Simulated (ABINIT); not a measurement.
# Beyond one shot: PbI2 (P-3m1)

Wanted: G0W0 and self-consistent gaps of PbI2 (P-3m1), with the cost of the cycles.

Calculated with ABINIT 10.8.3; PBE and many-body steps on it, plane waves.

## (1) The starting structure

The structure is trigonal, space group P-3m1 (No. 164). The conventional cell has a = 4.555 Å, b = 4.555 Å, c = 6.977 Å, α = 90.00°, β = 90.00°, γ = 120.00°. Pb has 6 I at 3.21 Å nearest. I has 3 Pb at 3.21 Å nearest. Farther neighbours and most contacts between anions are not listed.

The cell and positions come from the Crystallography Open Database and are kept as given unless a step says otherwise. Spin-orbit coupling is left out unless a step names it.

## (2) Empty states on the mesh, 3×3×1 mesh, 95 bands

This step: ABINIT 10.8.3; DFT, PBE, plane waves, norm-conserving pseudopotentials.

The sums over transitions need many empty states on a uniform mesh; this step solves for them.

run.abi

```
acell 3*1.0 Angstrom
rprim 
  4.554999999978 0.000000000005 0.000000000000
  -2.277499999993 3.944745714217 0.000000000000
  0.000000000000 0.000000000000 6.977000000000
ntypat 2
znucl 82 53
natom 3
typat 1 2 2
xred 
  0.000000000000 0.000000000000 0.000000000000
  0.333333333333 0.666666666667 0.265000000000
  0.666666666667 0.333333333333 0.735000000000
pp_dirpath "pseudos"
pseudos "Pb.upf, I.upf"
ecut 34
ngkpt 3 3 1
nshiftk 1
shiftk 0 0 0
kptopt 1
chksymbreak 0
iscf -2
irdden 1
istwfk *1
nband 95
nbdbuf 8
tolwfr 1e-09
nstep 60
prtvol 0
indata_prefix "in"
outdata_prefix "out"
tmpdata_prefix "tmp"
```

On the command line:

```bash
$ OMP_NUM_THREADS=1 mpirun -n 3 abinit run.abi > log
```

Numbers of over 12 decimals in the logs are rounded to 6 here.

The log of the run:

```text
.Version 10.8.3 of ABINIT. v10.8.2 released Aug 2026.

 Symmetries : space group P-3 m 1 (#164); Bravais hP (primitive hexag.)
[... echo of the input left out ...]
== DATASET  1 ==================================================================
-   mpi_nproc: 3, omp_nthreads: 1 (-1 if OMP is not activated)

--- !DatasetInfo
iteration_state: {dtset: 1, }
dimensions: {natom: 3, nkpt: 3, mband: 95, nsppol: 1, nspinor: 1, nspden: 1, mpw: 8051, }
cutoff_energies: {ecut:  34.0, pawecutdg:  -1.0, }
[...]
0.99866    0.99866    1.00219    1.03395    1.03840    1.04749    1.04749    1.09550
   1.09550    1.11823    1.11823    1.11928    1.12645    1.13738    1.16506    1.19339
   1.19339    1.19768    1.23074    1.23074    1.25846    1.25862    1.27532
 prteigrs : prtvol=0 or 1, do not print more k-points.

== END DATASET(S) ==============================================================
================================================================================

 -outvars: echo values of variables after computation  --------
            nband          95
             nkpt           3
          spgroup         164
 [... the other variables as echoed above ...]

 Calculation completed.
```

Wall time 29 s (3 MPI ranks of Arm Neoverse V1, shared host); peak memory 0.28 GiB; 86 s of CPU time.

Numbers from this step:

| Quantity | Value |
| --- | --- |
| gap | 2.796 eV |
| k of the valence top | 0.3333, 0, 0 |
| k of the conduction bottom | 0, 0, 0 |
| least direct gap | 3.191 eV |
| k points computed | 3 |
| lowest point of the top converged band, above the valence top | 27.18 eV |

On this mesh the gap is 2.796 eV.

The density comes from a self-consistent run that is not shown.

## (3) Screening, 3×3×1 mesh, 87 bands, screening to 87.1 eV

The RPA dielectric matrix is built and inverted for each q.

This step: RPA screening on PBE, plane waves, norm-conserving pseudopotentials.

Edit run.abi of step 2 so:

```diff
@@ -21,10 +21,11 @@
 chksymbreak 0
-iscf -2
-irdden 1
 istwfk *1
-nband 95
-nbdbuf 8
-tolwfr 1e-09
-nstep 60
-prtvol 0
+occopt 1
+irdwfk 1
+optdriver 3
+nband 87
+ecuteps 3.2
+inclvkb 2
+awtr 1
+symchi 1
 indata_prefix "in"
```

On the command line:

```bash
$ OMP_NUM_THREADS=1 mpirun -n 4 abinit run.abi > log
```

The log of the run:

```text
.Version 10.8.3 of ABINIT. v10.8.2 released Aug 2026.

 Symmetries : space group P-3 m 1 (#164); Bravais hP (primitive hexag.)
[... echo of the input left out ...]
== DATASET  1 ==================================================================
-   mpi_nproc: 4, omp_nthreads: 1 (-1 if OMP is not activated)

--- !DatasetInfo
iteration_state: {dtset: 1, }
dimensions: {natom: 3, nkpt: 3, mband: 87, nsppol: 1, nspinor: 1, nspden: 1, mpw: 8051, }
cutoff_energies: {ecut:  34.0, pawecutdg:  -1.0, }
electrons: {nelect:   7.20000000E+01, charge:   0.00000000E+00, occopt:   1.00000000E+00, tsmear:   1.00000000E-02, }

 SCREENING: Calculation of the susceptibility and dielectric matrices

 Based on a program developped by R.W. Godby, V. Olevano, G. Onida, and L. Reining.
 Incorporated in ABINIT by V. Olevano, G.-M. Rignanese, and M. Torrent.
.Using double precision arithmetic ; gwpc =  8

[... cell and pseudopotentials left out ...]
--------------------------------------------------------------------------------

 ==== K-mesh for the wavefunctions ====
 Number of points in the irreducible wedge :     3
[... list of points left out ...]
 Together with 12 symmetry operations and time-reversal symmetry
 yields     9 points in the full Brillouin Zone.

 ==== Q-mesh for the screening function ====
 Number of points in the irreducible wedge :     3
[... list of points left out ...]
 Together with 12 symmetry operations and time-reversal symmetry
 yields     9 points in the full Brillouin Zone.

 setmesh: FFT mesh size selected  =    25x   25x   45
          total number of points  =        28125

 vcoul_init : cutoff-mode = AUXILIARY_FUNCTION
 q-points for optical limit:   1
     1)      0.000010    0.000020    0.000030

- screening: taking advantage of time-reversal symmetry
- Maximum band index for partially occupied states nbvw = 36
- Remaining bands to be divided among processors   nbcw = 51
- Number of bands treated by each node ~12

 Number of electrons calculated from density =   72.0000; Expected =   72.0000
 average of density, n =  0.085106
 r_s =    1.4103
 omega_plasma =   28.1407 [eV]

 calculating chi0 at frequencies [eV] :
  1    0.000000E+00    0.000000E+00
  2    0.000000E+00    2.814074E+01

--------------------------------------------------------------------------------
  q-point number  1        q = ( 0.000000, 0.000000, 0.000000) [r.l.u.]
--------------------------------------------------------------------------------
[... chi0 elements left out ...]
 For q-point:  0.000010 0.000020 0.000030
  dielectric constant =   6.0801
  dielectric constant without local fields =   7.4933

  Average fulfillment of the sum rule on Im[epsilon] for q-point    1 :     34.18  [%]
[... wings left out ...]
  q-point number  2        q = ( 0.333333, 0.000000, 0.000000) [r.l.u.]
--------------------------------------------------------------------------------
[... chi0 elements left out ...]
  Average fulfillment of the sum rule on Im[epsilon] for q-point    2 :     39.20  [%]

 [... 1 further q-points ...]
```

It took 15 s on 4 MPI ranks; peak memory 0.74 GiB.

This step gave:

- ε∞ with local fields, on this mesh, along the program's q direction: 6.080
- the same without local fields: 7.493
- plasma frequency: 28.14 eV
- plane waves in the screening matrix: 239

Local fields lower ε∞ by 19 %. On a Γ-centred mesh this coarse the value itself is usually too large, while a short band sum pulls it down.

## (4) G0W0

The self-energy is evaluated for the states that the input lists, and the levels follow from it, in one-shot runs by the linearised quasiparticle equation.

This step: G0W0 on PBE, plane waves, norm-conserving pseudopotentials.

Edit run.abi of step 3 so:

```diff
@@ -24,8 +24,17 @@
 irdwfk 1
-optdriver 3
+optdriver 4
 nband 87
+gwcalctyp 0
+ecutsigx 34
+symsigma 1
+nkptgw 2
+kptgw 
+  0.3333333333 0.0000000000 0.0000000000
+  0.0000000000 0.0000000000 0.0000000000
+bdgw 
+  35 38
+  34 39
 ecuteps 3.2
-inclvkb 2
-awtr 1
-symchi 1
+irdscr 1
+ppmodel 1
 indata_prefix "in"
```

The log of the run:

```text
.Version 10.8.3 of ABINIT. v10.8.2 released Aug 2026.

 Symmetries : space group P-3 m 1 (#164); Bravais hP (primitive hexag.)
[... echo of the input left out ...]
== DATASET  1 ==================================================================
-   mpi_nproc: 4, omp_nthreads: 1 (-1 if OMP is not activated)

--- !DatasetInfo
iteration_state: {dtset: 1, }
dimensions: {natom: 3, nkpt: 3, mband: 87, nsppol: 1, nspinor: 1, nspden: 1, mpw: 8051, }
cutoff_energies: {ecut:  34.0, pawecutdg:  -1.0, }
electrons: {nelect:   7.20000000E+01, charge:   0.00000000E+00, occopt:   1.00000000E+00, tsmear:   1.00000000E-02, }

 SIGMA: Calculation of the GW corrections

 Based on a program developped by R.W. Godby, V. Olevano, G. Onida, and L. Reining.
 Incorporated in ABINIT by V. Olevano, G.-M. Rignanese, and M. Torrent.
.Using double precision arithmetic ; gwpc =  8

[... cell and pseudopotentials left out ...]
--------------------------------------------------------------------------------

 ==== K-mesh for the wavefunctions ====
 Number of points in the irreducible wedge :     3
[... list of points left out ...]
 Together with 12 symmetry operations and time-reversal symmetry
 yields     9 points in the full Brillouin Zone.

 ==== Q-mesh for screening function ====
 Number of points in the irreducible wedge :     3
[... list of points left out ...]
 Together with 12 symmetry operations and time-reversal symmetry
 yields     9 points in the full Brillouin Zone.

 vcoul_init : cutoff-mode = AUXILIARY_FUNCTION
 q-points for optical limit:   1
     1)      0.000010    0.000020    0.000030
 setmesh: FFT mesh size selected  =    40x   40x   72
          total number of points  =       115200

 Number of electrons calculated from density =   72.0000; Expected =   72.0000
 average of density, n =  0.085106
 r_s =    1.4103
 omega_plasma =   28.1407 [eV]

 === KS Band Gaps ===
  >>>> For spin  1
   Minimum direct gap =   3.1913 [eV], located at k-point      :   0.0000  0.0000  0.0000
   Fundamental gap    =   2.7958 [eV], Top of valence bands at :   0.3333  0.0000  0.0000
                                       Bottom of conduction at :   0.0000  0.0000  0.0000
 SIGMA fundamental parameters:
 PLASMON POLE MODEL  1
 number of plane-waves for SigmaX                 8051
 number of plane-waves for SigmaC and W            239
 number of plane-waves for wavefunctions          8051
 number of bands                                    87
 number of independent spin polarizations            1
 number of spinorial components                      1
 number of k-points in IBZ                           3
 number of q-points in IBZ                           3
 number of symmetry operations                      12
 number of k-points in BZ                            9
 number of q-points in BZ                            9
 number of frequencies for dSigma/dE                 9
 frequency step for dSigma/dE [eV]                0.25
 number of omega for Sigma on real axis              0
 max omega for Sigma on real axis  [eV]           0.00
 zcut for avoiding poles [eV]                     0.10

 EPSILON^-1 parameters (SCR file):
 dimension of the eps^-1 matrix on file            239
 dimension of the eps^-1 matrix used               239
 number of plane-waves for wavefunctions          8051
 number of bands                                    87
 number of q-points in IBZ                           3
 number of frequencies                               2
 number of real frequencies                          1
 number of imag frequencies                          1

 matrix elements of self-energy operator (all in [eV])

 Perturbative Calculation

--- !SelfEnergy_ee
iteration_state: {dtset: 1, }
kpoint     : [   0.333,    0.000,    0.000, ]
spin       : 1
KS_gap     :    3.211
QP_gap     :    4.036
Delta_QP_KS:    0.825
data: !SigmaeeData |
     Band     E0 <VxcDFT>   SigX SigC(E0)      Z dSigC/dE  Sig(E)    E-E0       E
       35   3.220 -13.613 -16.273   2.492   0.793  -0.261 -13.746  -0.133   3.087
       36   3.650 -13.591 -15.745   2.124   0.801  -0.249 -13.615  -0.025   3.625
       37   6.861 -10.516  -6.735  -2.804   0.819  -0.222  -9.716   0.800   7.661
       38   7.674 -11.430  -7.527  -2.706   0.815  -0.227 -10.454   0.976   8.650

--- !SelfEnergy_ee
iteration_state: {dtset: 1, }
kpoint     : [   0.000,    0.000,    0.000, ]
spin       : 1
KS_gap     :    3.191
QP_gap     :    4.017
Delta_QP_KS:    0.826
data: !SigmaeeData |
     Band     E0 <VxcDFT>   SigX SigC(E0)      Z dSigC/dE  Sig(E)    E-E0       E
       34   3.034 -13.442 -16.135   2.479   0.793  -0.260 -13.612  -0.170   2.864
       35   3.034 -13.442 -16.135   2.479   0.793  -0.260 -13.612  -0.170   2.864
       36   3.254 -13.542 -16.189   2.527   0.790  -0.266 -13.636  -0.095   3.160
       37   6.446 -10.163  -6.486  -2.785   0.819  -0.221  -9.432   0.731   7.177
       38   7.345 -11.220  -7.368  -2.702   0.816  -0.225 -10.281   0.939   8.284
       39   7.345 -11.220  -7.368  -2.702   0.816  -0.225 -10.281   0.939   8.284

== END DATASET(S) ==============================================================
================================================================================

 -outvars: echo values of variables after computation  --------
           etotal      0.0000000000E+00
            nband          87
             nkpt           3
          spgroup         164
 [... the other variables as echoed above ...]

 Calculation completed.
```

Elapsed: 7 s, on 4 MPI ranks; peak memory 0.73 GiB; 27 s of CPU time.

This step gave:

| Quantity | Value |
| --- | --- |
| G0W0 gap on the points computed | 3.552 eV |
| starting gap on the mesh | 2.796 eV |
| k of the valence top | 0.3333, 0, 0 |
| k of the conduction bottom | 0, 0, 0 |
| Z at the valence top | 0.801 |
| Z at the conduction bottom | 0.819 |
| least direct G0W0 gap on the computed points | 4.017 eV |

The gap on the mesh goes from 2.80 eV to 3.55 eV, a correction of +0.76 eV.

## (5) QSGW, cycle 1

This step: QSGW on PBE, plane waves, norm-conserving pseudopotentials.

Edit run.abi of step 4 so:

```diff
@@ -26,12 +26,14 @@
 nband 87
-gwcalctyp 0
+gwcalctyp 28
 ecutsigx 34
-symsigma 1
-nkptgw 2
+symsigma 0
+nkptgw 3
 kptgw 
+  0.0000000000 0.0000000000 0.0000000000
   0.3333333333 0.0000000000 0.0000000000
-  0.0000000000 0.0000000000 0.0000000000
+  0.3333333333 0.3333333333 0.0000000000
 bdgw 
-  35 38
-  34 39
+  30 42
+  30 42
+  30 42
 ecuteps 3.2
@@ -39,2 +41,3 @@
 ppmodel 1
+rhoqpmix 0.3
 indata_prefix "in"
```

The log of the run:

```text
.Version 10.8.3 of ABINIT. v10.8.2 released Aug 2026.

 Symmetries : space group P-3 m 1 (#164); Bravais hP (primitive hexag.)
[... echo of the input left out ...]
== DATASET  1 ==================================================================
-   mpi_nproc: 4, omp_nthreads: 1 (-1 if OMP is not activated)

--- !DatasetInfo
iteration_state: {dtset: 1, }
dimensions: {natom: 3, nkpt: 3, mband: 87, nsppol: 1, nspinor: 1, nspden: 1, mpw: 8051, }
cutoff_energies: {ecut:  34.0, pawecutdg:  -1.0, }
electrons: {nelect:   7.20000000E+01, charge:   0.00000000E+00, occopt:   1.00000000E+00, tsmear:   1.00000000E-02, }

 SIGMA: Calculation of the GW corrections

 Based on a program developped by R.W. Godby, V. Olevano, G. Onida, and L. Reining.
 Incorporated in ABINIT by V. Olevano, G.-M. Rignanese, and M. Torrent.
.Using double precision arithmetic ; gwpc =  8

[... cell and pseudopotentials left out ...]
--------------------------------------------------------------------------------

 ==== K-mesh for the wavefunctions ====
 Number of points in the irreducible wedge :     3
[... list of points left out ...]
 Together with 12 symmetry operations and time-reversal symmetry
 yields     9 points in the full Brillouin Zone.

 ==== Q-mesh for screening function ====
 Number of points in the irreducible wedge :     3
[... list of points left out ...]
 Together with 12 symmetry operations and time-reversal symmetry
 yields     9 points in the full Brillouin Zone.

 vcoul_init : cutoff-mode = AUXILIARY_FUNCTION
 q-points for optical limit:   1
     1)      0.000010    0.000020    0.000030
 setmesh: FFT mesh size selected  =    40x   40x   72
          total number of points  =       115200

 Number of electrons calculated from density =   72.0000; Expected =   72.0000
[...]
--- !SelfEnergy_ee
iteration_state: {dtset: 1, }
kpoint     : [   0.333,    0.000,    0.000, ]
spin       : 1
KS_gap     :    3.211
QP_gap     :    4.219
Delta_QP_KS:    1.008
data: !SigmaeeData |
     Band     E_DFT   <VxcDFT>   E(N-1)  <Hhartree>   SigX  SigC[E(N-1)]    Z     dSigC/dE  Sig[E(N)]  DeltaE  E(N)_pert E(N)_diago
[...]
--- !SelfEnergy_ee
iteration_state: {dtset: 1, }
kpoint     : [   0.333,    0.333,    0.000, ]
spin       : 1
KS_gap     :    5.006
QP_gap     :    6.541
Delta_QP_KS:    1.535
data: !SigmaeeData |
     Band     E_DFT   <VxcDFT>   E(N-1)  <Hhartree>   SigX  SigC[E(N-1)]    Z     dSigC/dE  Sig[E(N)]  DeltaE  E(N)_pert E(N)_diago
[...]
41    11.190    -8.730    11.190    19.920    -4.481    -3.425     1.000     0.000    -7.906     0.824    12.013    12.027
       42    11.190    -8.730    11.190    19.920    -4.481    -3.424     1.000     0.000    -7.905     0.825    12.014    12.029

 New Fermi energy :        2.007529E-01 Ha ,    5.462765E+00 eV

 === QP Band Gaps ===
  >>>> For spin  1
   Minimum direct gap =   4.1707 [eV], located at k-point      :   0.0000  0.0000  0.0000
   Fundamental gap    =   3.6843 [eV], Top of valence bands at :   0.3333  0.0000  0.0000
                                       Bottom of conduction at :   0.0000  0.0000  0.0000

 writing QP data on file : out_QPS

 Convergence of QP corrections
 >>>>> For spin  1 <<<<<
.  kptgw no:  1; Maximum DeltaE = (   0.000   0.000) for band index: 10
.  kptgw no:  2; Maximum DeltaE = (   0.000   0.000) for band index: 10
.  kptgw no:  3; Maximum DeltaE = (  -0.120   0.000) for band index: 10

== END DATASET(S) ==============================================================
================================================================================

 -outvars: echo values of variables after computation  --------
           etotal      0.0000000000E+00
            nband          87
             nkpt           3
          spgroup         164
 [... the other variables as echoed above ...]

 Calculation completed.
```

Elapsed: 19 s, on 4 MPI ranks; peak memory 1 GiB.

Numbers from this step:

```yaml
quasiparticle_gap_on_the_points_computed: 3.684 eV
gap_of_the_density_functional_on_the_mesh: 2.796 eV
k_of_the_valence_top: 0.3333, 0, 0
k_of_the_conduction_bottom: 0, 0, 0
z_at_the_valence_top: 1
z_at_the_conduction_bottom: 1
least_direct_quasiparticle_gap_on_the_computed_points: 4.171 eV
```

Against G0W0 in ABINIT (3×3×1 mesh, 87 bands, screening to 87.1 eV, Godby-Needs plasmon pole), the gap moves by +0.132 eV.

(Continued in part 2 of 3.)

[Paths, hosts, dates, memory and timing lines, banners, echoed tables and standing remarks are left out of the program output.]

[Logs are printed without paths, hosts, clocks, repeated set-up lines and the standing remarks that a program may print on its own settings, such as how far it seeks lower states.]

[Runs of the session that timed out or met a known fault of the program may be left out.]

[Hosts, paths, dates, database ids (printed as entryN), source tags and the programs' standing remarks are cut or masked in the printed files.]

[G0W0 gaps are taken among the corrected bands and points alone; a level outside them can change the order at an edge.]

[Where the unnamed code stands beside ABINIT at settings called matched, ABINIT's density can come from a denser mesh and the files from another edition; pairs whose starting gaps differed by over 0.03 eV were left out, so agreement reads better than it is.]
